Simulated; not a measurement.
**The substitutional impurity W_Hf in HfO2 (P2_1/c) at charge 0**

How does the lattice of HfO2 (P2_1/c) respond to W_Hf at charge 0, and which states lie at the filling edge? The model is a cell of 96 host atoms with 1 Hf taken out and 1 W put in.

Method: plane-wave PAW DFT, r2SCAN; relaxation and single points of a defect supercell.

## Step 1: The starting structure

The cell holds 96 atoms: 31 Hf, 64 O and 1 W. Its edges and angles: a = 10.229 Å, b = 10.363 Å, c = 10.593 Å, α = 90.0°, β = 99.5°, γ = 90.0°. It derives from HfO2 (space group P2_1/c). Nearest the centre at fractional (0.638, 0.521, 0.604): W88 at 0.00 Å, O93 at 2.04 Å, O22 at 2.05 Å, O68 at 2.14 Å, O84 at 2.14 Å, O91 at 2.16 Å, O53 at 2.24 Å, O90 at 2.25 Å.

Known beforehand: the electronic dielectric constant, principal values (4.68, 5.06, 5.10), and the static one, principal values (15.30, 19.46, 21.76), computed on the host (DFPT, PBEsol, on the r2SCAN cell), and a cell off the functional's own equilibrium shifts the ionic part.

The cell's shortest repeat is 10.2 Å.

## Step 2: Relaxation, r2SCAN

Each atom starts 0.05 Å or so off its site in a random direction. Forces are taken at one point at (¼, ¼, ¼).

q0.relax/input.yaml

```yaml
crystal:
  lattice:
    - [10.22945049, 0.0, 0.00878192]
    - [0.0, 10.36262867, 0.0]
    - [-1.7504376, 0.0, 10.44767514]
  atoms:
    - { symbol: Hf, position: [0.13808867, 0.22908642, 0.35413071] }
    - { symbol: Hf, position: [0.36191133, 0.47908642, 0.39586929] }
[... 2 atom lines left out ...]
    - { symbol: O, position: [0.22399849, 0.37118579, 0.48921096] }
[... 5 atom lines left out ...]
    - { symbol: O, position: [0.46502867, 0.33326232, 0.32786839] }
[... 2 atom lines left out ...]
    - { symbol: Hf, position: [0.36191133, 0.47908642, 0.89586929] }
    - { symbol: Hf, position: [0.36191133, 0.27091358, 0.64586929] }
[... 6 atom lines left out ...]
    - { symbol: O, position: [0.46502867, 0.41673768, 0.57786839] }
    - { symbol: O, position: [0.46502867, 0.33326232, 0.82786839] }
[... 6 atom lines left out ...]
    - { symbol: O, position: [0.27600151, 0.62118579, 0.26078904] }
[... 4 atom lines left out ...]
    - { symbol: O, position: [0.46502867, 0.83326232, 0.32786839] }
    - { symbol: O, position: [0.03497133, 0.58326232, 0.42213161] }
[... 2 atom lines left out ...]
    - { symbol: Hf, position: [0.36191133, 0.77091358, 0.64586929] }
[... 2 atom lines left out ...]
    - { symbol: O, position: [0.27600151, 0.62118579, 0.76078904] }
    - { symbol: O, position: [0.27600151, 0.62881421, 0.51078904] }
[... 1 atom line left out ...]
    - { symbol: O, position: [0.03497133, 0.66673768, 0.67213161] }
    - { symbol: O, position: [0.46502867, 0.91673768, 0.57786839] }
    - { symbol: O, position: [0.46502867, 0.83326232, 0.82786839] }
    - { symbol: O, position: [0.03497133, 0.58326232, 0.92213161] }
    - { symbol: Hf, position: [0.63808867, 0.22908642, 0.35413071] }
    - { symbol: Hf, position: [0.86191133, 0.47908642, 0.39586929] }
[... 2 atom lines left out ...]
    - { symbol: O, position: [0.72399849, 0.37118579, 0.48921096] }
[... 2 atom lines left out ...]
    - { symbol: O, position: [0.72399849, 0.37881421, 0.23921096] }
[... 4 atom lines left out ...]
    - { symbol: Hf, position: [0.63808867, 0.22908642, 0.85413071] }
    - { symbol: Hf, position: [0.86191133, 0.47908642, 0.89586929] }
    - { symbol: Hf, position: [0.86191133, 0.27091358, 0.64586929] }
[... 1 atom line left out ...]
    - { symbol: O, position: [0.72399849, 0.37118579, 0.98921096] }
    - { symbol: O, position: [0.77600151, 0.12118579, 0.76078904] }
    - { symbol: O, position: [0.77600151, 0.12881421, 0.51078904] }
    - { symbol: O, position: [0.72399849, 0.37881421, 0.73921096] }
    - { symbol: O, position: [0.53497133, 0.16673768, 0.67213161] }
    - { symbol: O, position: [0.96502867, 0.41673768, 0.57786839] }
    - { symbol: O, position: [0.96502867, 0.33326232, 0.82786839] }
[... 1 atom line left out ...]
    - { symbol: Hf, position: [0.63808867, 0.72908642, 0.35413071] }
[... 3 atom lines left out ...]
    - { symbol: O, position: [0.72399849, 0.87118579, 0.48921096] }
    - { symbol: O, position: [0.77600151, 0.62118579, 0.26078904] }
    - { symbol: O, position: [0.77600151, 0.62881421, 0.01078904] }
[... 1 atom line left out ...]
    - { symbol: O, position: [0.53497133, 0.66673768, 0.17213161] }
[... 2 atom lines left out ...]
    - { symbol: O, position: [0.53497133, 0.58326232, 0.42213161] }
    - { symbol: Hf, position: [0.63808867, 0.72908642, 0.85413071] }
[... 1 atom line left out ...]
    - { symbol: Hf, position: [0.86191133, 0.77091358, 0.64586929] }
    - { symbol: W, position: [0.63808867, 0.52091358, 0.60413071] }
[... 1 atom line left out ...]
    - { symbol: O, position: [0.77600151, 0.62118579, 0.76078904] }
    - { symbol: O, position: [0.77600151, 0.62881421, 0.51078904] }
    - { symbol: O, position: [0.72399849, 0.87881421, 0.73921096] }
    - { symbol: O, position: [0.53497133, 0.66673768, 0.67213161] }
[... 2 atom lines left out ...]
    - { symbol: O, position: [0.53497133, 0.58326232, 0.92213161] }
  host:
    repeats: [2, 2, 2]
    atoms:
      - { symbol: Hf, position: [0.27617734, 0.45817284, 0.70826142] }
      - { symbol: Hf, position: [0.72382266, 0.95817284, 0.79173858] }
      # ... 10 more atoms of the perfect host
basis:
  ecutwfc: 500
  xc_grid: 2
hamiltonian:
  xc: r2scan
  pseudopotentials: { kind: paw, paw: { folder: soft_1 } }
kpoints:
  mp_grid: { grid: [1, 1, 1], shift: [0.25, 0.25, 0.25] }
scf:
  occupations: { method: fixed }
  max_iter: 80
output:
  forces: true
  charged_corrections:
    epsilon: [[5.04, 0.0, 0.14], [0.0, 5.06, 0.0], [0.14, 0.0, 4.74]]
    static_epsilon: [[21.35, 0.0, 1.58], [0.0, 19.46, 0.0], [1.58, 0.0, 15.71]]
    defect_position: [0.638089, 0.520914, 0.604131]
relax:
  f_tol: 0.02
  max_steps: 80
  random_displacement: { amplitude: 0.05, seed: 5356 }
checkpoint:
  write: "../q0.relax.run"
  compress: false
  write_wavefunctions: true
  write_every: 100000
```

Command:

```console
> dft run input.yaml --threads 32 --pin off --max-ram 56524MiB --backend cuda --events-out ev --progress --plain --runs-dir out --max-vram 78GiB
```

The log of the run:

```text
Engine: dft, aarch64-unknown-linux-gnu
[...]
Pseudopotential: Hf, paw, valence charge 26, recommended cutoff 500 eV (meta_gga), soft_1/Hf.paw
Pseudopotential: O, paw, valence charge 6, recommended cutoff 500 eV (meta_gga), soft_1/O.paw
Pseudopotential: W, paw, valence charge 14, recommended cutoff 500 eV (meta_gga), soft_1/W.paw
Functional definition: r2SCAN
[...]
Crystal: 96 atoms, lattice volume = 1107.655 Å³
Basis set: ecut = 500 eV, 28081 PW (Γ), exchange–correlation on 150×160×160 points (8 copies of the dense FFT grid, shifted against one another)
Bands: 723, of which v1, the nominal top of the filled ones, is band 602 counted from 1 (601 counted from 0)
[...]
k-points: 1
[...]
Functional: x = r2scan, c = r2scan; τ floored in thin density (d = 2e-4 eV/Å³)
SCF iter   1: F=—  HF=-534755.156425 eV  |F-HF|=—  |Δ(HF+E_count)|=         —  Δρ=9.84e-2  dr2=1.85e2  dr2_τ=7.12e0  ethr=3.10e-3  ⟨swp⟩=4.0  Hψ=1959  notcnv=0  defer=113
[...]
SCF iter   2: F=—  HF=-534725.598285 eV  |F-HF|=—  |Δ(HF+E_count)|=    2.96e1  Δρ=4.84e-2  dr2=2.18e1  dr2_τ=3.68e0  ethr=3.10e-3  ⟨swp⟩=4.0  Hψ=1415  notcnv=0  defer=119
[...]
SCF iter  63: F=-534723.689963 eV  HF=-534723.689965 eV  |F-HF|=1.80e-6  |Δ(HF+E_count)|=   1.30e-8  Δρ=2.92e-5  dr2=4.73e-6  dr2_τ=5.15e-7  ethr=8.31e-10  ⟨swp⟩=2.0  Hψ=1939  notcnv=0
The SCF converged. Along the directions that its mixing steps explored, a Ritz value of the dielectric operator 1 − χ₀K read negative at each of the last 4 readings (its real part and the size of its  [...]
SCF 1 converged in 63 iterations: F = -534723.689963 eV  dr2 = 4.73e-6
[...]
relax step   1: F+E_penalty+E_count = -534723.68996275 eV  Δ(F+E_penalty+E_count) = +0.000e0 eV  max|allowed force component| = 1.877e0 eV/Å  Δτ_max = 0.0000 Å  (63 SCF iters, dr2 threshold 1.00e-5 eV [...]
[...]
Error: did not converge after 80 iterations: dr2 = 8.03e-6 (threshold 1.00e-7), under the density mixer `msr1`, which `scf.mixing.algorithm: auto` chose by the deck's other keys (type `scf.mixing.algo [...]
[...]
```

Run time: 10 s. Hardware: 1 × NVIDIA GB200 with 32 threads of Arm Neoverse V2, shared host; peak memory 1.7 GiB.

The run stopped without converging, so none of its numbers is a property of the system.

The program's message: “Error: did not converge after 80 iterations: dr2 = 8.03e-6 (threshold 1.00e-7), under the density mixer `msr1`, which `scf.mixing.algorithm: auto` chose by the deck's other keys (type `scf.mixing.algo …”

## Step 3: Relaxation

Each atom starts 0.05 Å or so off its site in a random direction. Forces are taken at one point at (¼, ¼, ¼).

The mend: a small smearing, so that levels that cross can share an electron.

q0.relax_smeared/input.yaml, as its differences from q0.relax/input.yaml of step 2:

```diff
@@ -87,3 +87,3 @@
 scf:
-  occupations: { method: fixed }
+  occupations: { method: fermi_dirac, width: 0.01 }
   max_iter: 80
@@ -100,3 +100,3 @@
 checkpoint:
-  write: "../q0.relax.run"
+  write: "../q0.relax_smeared.run"
   compress: false
```

The log of the run:

```text
[...]
Crystal: 96 atoms, lattice volume = 1107.655 Å³
Basis set: ecut = 500 eV, 28081 PW (Γ), exchange–correlation on 150×160×160 points (8 copies of the dense FFT grid, shifted against one another)
Bands: 723, of which v1, the nominal top of the filled ones, is band 602 counted from 1 (601 counted from 0)
[...]
SCF iter   2: F=—  HF=-534725.591186 eV  |F-HF|=—  |Δ(HF+E_count)|=    2.96e1  Δρ=4.84e-2  dr2=2.18e1  dr2_τ=3.68e0  ethr=3.10e-3  ⟨swp⟩=4.0  Hψ=1452  notcnv=0  defer=114
[...]
SCF 1 converged in 16 iterations: F = -534723.712738 eV  dr2 = 1.40e-6
[...]
relax step   1: F+E_penalty+E_count = -534723.71273822 eV  Δ(F+E_penalty+E_count) = +0.000e0 eV  max|allowed force component| = 1.876e0 eV/Å  Δτ_max = 0.0000 Å  (16 SCF iters, dr2 threshold 1.00e-5 eV [...]
[...]
SCF iter   1: F=—  HF=-534722.393161 eV  |F-HF|=—  |Δ(HF+E_count)|=         —  Δρ=1.95e-2  dr2=2.34e0  dr2_τ=2.04e1  ethr=1.94e-4  ⟨swp⟩=1.0  Hψ=3060  notcnv=0  defer=63
[...]
SCF iter   2: F=—  HF=-534726.613872 eV  |F-HF|=—  |Δ(HF+E_count)|=    4.22e0  Δρ=2.72e-2  dr2=5.74e0  dr2_τ=4.99e-1  ethr=1.94e-4  ⟨swp⟩=5.0  Hψ=1223  notcnv=0  defer=63  recentre
[...]
SCF 7 converged in 20 iterations: F = -534726.304673 eV  dr2 = 8.92e-8
[...]
SCF 8 converged in 3 iterations: F = -534726.304673 eV  dr2 = 8.44e-8
[...]
```

Run time: 16 s. Hardware: 1 × NVIDIA GB200 with 32 threads; peak memory 2.5 GiB; 43 s of CPU time.

Relaxation path:

```csv
step,energy less that of the first step (eV),largest force component (eV/Å)
1,0.0000,1.8759
2,-1.7224,0.9882
3,-2.4889,0.7695
4,-2.5739,0.1842
5,-2.5895,0.0443
6,-2.5912,0.0277
7,-2.5919,0.0141
```

The atoms that moved most (Å, from the sites as typed, ahead of the random displacement, the mean shift of all atoms taken out):

```csv
atom,dx,dy,dz,length
O84,0.064,-0.034,0.065,0.097
O68,-0.094,0.013,-0.006,0.095
O22,0.078,-0.024,0.010,0.082
Hf63,-0.040,0.058,-0.009,0.071
O93,0.027,-0.051,0.007,0.058
O69,-0.020,-0.038,0.020,0.048
O81,-0.015,-0.028,0.035,0.048
O90,-0.025,-0.010,-0.035,0.045
```

The largest force component ends at 0.0141 eV/Å, within the tolerance of 0.02 eV/Å. The energy fell by 2.59 eV, counted from the randomly displaced start.

Neighbours of W88 at the end:

```csv
atom,distance (Å)
O93,1.988
O22,2.023
O84,2.024
O68,2.132
O91,2.133
O53,2.204
O90,2.205
Hf2,3.296
```

## Step 4: Single point

The relaxed structure is kept and the sampling changed to a 2×2×2 shifted mesh. This run also reports how far each state near the gap is spread.

The sampling is now a 2×2×2 shifted mesh.

q0.point/input.yaml

```yaml
crystal:
  checkpoint: "../q0.relax_smeared.run"
  host: checkpoint
basis:
  ecutwfc: 500
  xc_grid: 2
hamiltonian:
  xc: r2scan
  pseudopotentials: { kind: paw, paw: { folder: soft_1 } }
kpoints:
  mp_grid: { grid: [2, 2, 2], shift: [0.5, 0.5, 0.5] }
scf:
  occupations: { method: fermi_dirac, width: 0.01 }
  max_iter: 80
output:
  forces: true
  eigenvalues: true
  charged_corrections:
    epsilon: [[5.04, 0.0, 0.14], [0.0, 5.06, 0.0], [0.14, 0.0, 4.74]]
    static_epsilon: [[21.35, 0.0, 1.58], [0.0, 19.46, 0.0], [1.58, 0.0, 15.71]]
    defect_position: [0.638089, 0.520914, 0.604131]
  eigenstates: { localisation: true }
  populations: true
  band_densities: [{ bands: [v1, v1] }, { bands: [c1, c1] }]
  write_density: true
  write_potential: true
  volumetric_format: npy
checkpoint:
  read: "../q0.relax_smeared.run"
  write: "../q0.point.run"
  compress: false
  write_wavefunctions: false
  write_every: 100000
```

The log of the run:

```text
crystal.checkpoint: the structure is that of <dir>, a `relax` run, at its step 7: its result, under r2scan at a charge of 0 e; 96 atoms read, 0 with a starting moment; crystal.structure_sha256 for thi [...]
[...]
Crystal: 96 atoms, lattice volume = 1107.655 Å³
Basis set: ecut = 500 eV, 28081 PW (Γ), exchange–correlation on 150×160×160 points (8 copies of the dense FFT grid, shifted against one another)
Bands: 723, of which v1, the nominal top of the filled ones, is band 602 counted from 1 (601 counted from 0)
[...]
SCF iter   2: F=—  HF=-534726.289133 eV  |F-HF|=—  |Δ(HF+E_count)|=   8.99e-4  Δρ=1.52e-3  dr2=1.31e-2  dr2_τ=1.46e-3  ethr=7.56e-8  ⟨swp⟩=3.0  Hψ=5315  notcnv=0  recentre
[...]
SCF iter   5: F=—  HF=-534726.294784 eV  |F-HF|=—  |Δ(HF+E_count)|=   6.56e-3  Δρ=6.85e-5  dr2=3.49e-5  dr2_τ=2.85e-6  ethr=1.21e-9  ⟨swp⟩=2.0  Hψ=5303  notcnv=0
SCF iter   6: F=—  HF=-534726.294783 eV  |F-HF|=—  |Δ(HF+E_count)|=   1.89e-6  Δρ=1.90e-5  dr2=5.97e-6  dr2_τ=1.18e-7  ethr=1.21e-9  ⟨swp⟩=2.0  Hψ=5300  notcnv=0
[...]
SCF 1 converged in 16 iterations: F = -534726.294782 eV  dr2 = 6.57e-8
[...]
SCF converged after 16 iterations
[...]
--- Löwdin populations: 96 sites ---
[...]
spilling = 0.002743 (of n_electrons = 1204.000000)
--- Band densities, each state counted as filled ---
[...]
```

The job ended after 9.4 s (1 × NVIDIA GB200 with 32 threads; peak memory 3.8 GiB).

Under r2SCAN at a 2×2×2 shifted mesh the largest force component on this structure is 0.02 eV/Å.

States next to the filling edge at the first k-point, on the run's own zero (eigenstates.tsv). The participation number counts the atoms that a state is spread over, of 96; bands count from 0.

```csv
spin,band,energy (eV),occupation,participation,largest share on,share
both,596,12.084,2.00,43.0,O45,0.04
both,597,12.164,2.00,62.8,O69,0.03
both,598,12.202,2.00,38.8,O21,0.05
both,599,12.392,2.00,23.8,O72,0.06
both,600,12.439,2.00,24.4,O21,0.07
both,601,16.195,1.85,2.8,W88,0.59
both,602,16.244,0.15,2.8,W88,0.58
both,603,17.332,0.00,61.5,Hf76,0.03
both,604,17.419,0.00,58.4,Hf87,0.04
both,605,17.454,0.00,6.8,W88,0.37
both,606,17.539,0.00,60.4,Hf25,0.04
```

## Step 5: Summary of results

```
charge                                                                 : 0
total moment                                                           : none, the run has no spin polarisation
energy over the lowest state of this charge, uncorrected               : 0.99 eV
energy gained in the first finished relaxation of this state as set up : 2.59 eV, from the randomly displaced start
largest displacement from the ideal sites                              : 0.10 Å
neighbours of W88                                                      : O 1.99, O 2.02, O 2.02, O 2.13, O 2.13, O 2.20, O 2.20 Å
move of W88 off its site                                               : 0.04 Å
states at the filling edge                                             : filled in part
```

**Reading.** At charge 0 the cell relaxes by 2.59 eV from its start (a figure that depends in part on that start) in its first finished relaxation; after the last one (r2SCAN) atoms stand up to 0.10 Å from the ideal sites. place-levels (r2SCAN) holds charge 0 at 2 μB (lowest) and 0 μB (0.99 eV over the lowest), and puts (+1/0) at 2.82 eV and (0/−1) at 4.19 eV above the valence top, with a gap of 4.60 eV. Another run of this charge, with another spin or start, lies 0.99 eV lower under r2SCAN at a 2×2×2 shifted mesh, so this is not the ground state. The energy fell by 2.592 eV from the randomly displaced start; against the sites as typed, O84 ends farthest off, by 0.10 Å, once the mean shift is taken out. Under r2SCAN at a 2×2×2 shifted mesh, some levels at the filling edge are filled in part, under a smearing of 0.01 eV. Fixed occupations did not converge here, and a width of 0.01 eV did. Limits: r2SCAN makes the gap too small and tends to spread out bound carriers; spin–orbit coupling, which can matter with heavy atoms, is left out.

[Logs are printed without paths, hosts, clocks, repeated set-up lines and the standing remarks that a program may print on its own settings, such as how far it seeks lower states.]

[Hosts, paths, dates, database ids (printed as entryN), source tags and the programs' standing remarks are cut or masked in the printed files.]

[A defect's name tells the site on which it was built; relaxed atoms can leave that site.]

[For some hosts the program warned that the k-mesh of the response run may be too coarse for force constants and the static dielectric constant; such warnings are not shown here.]
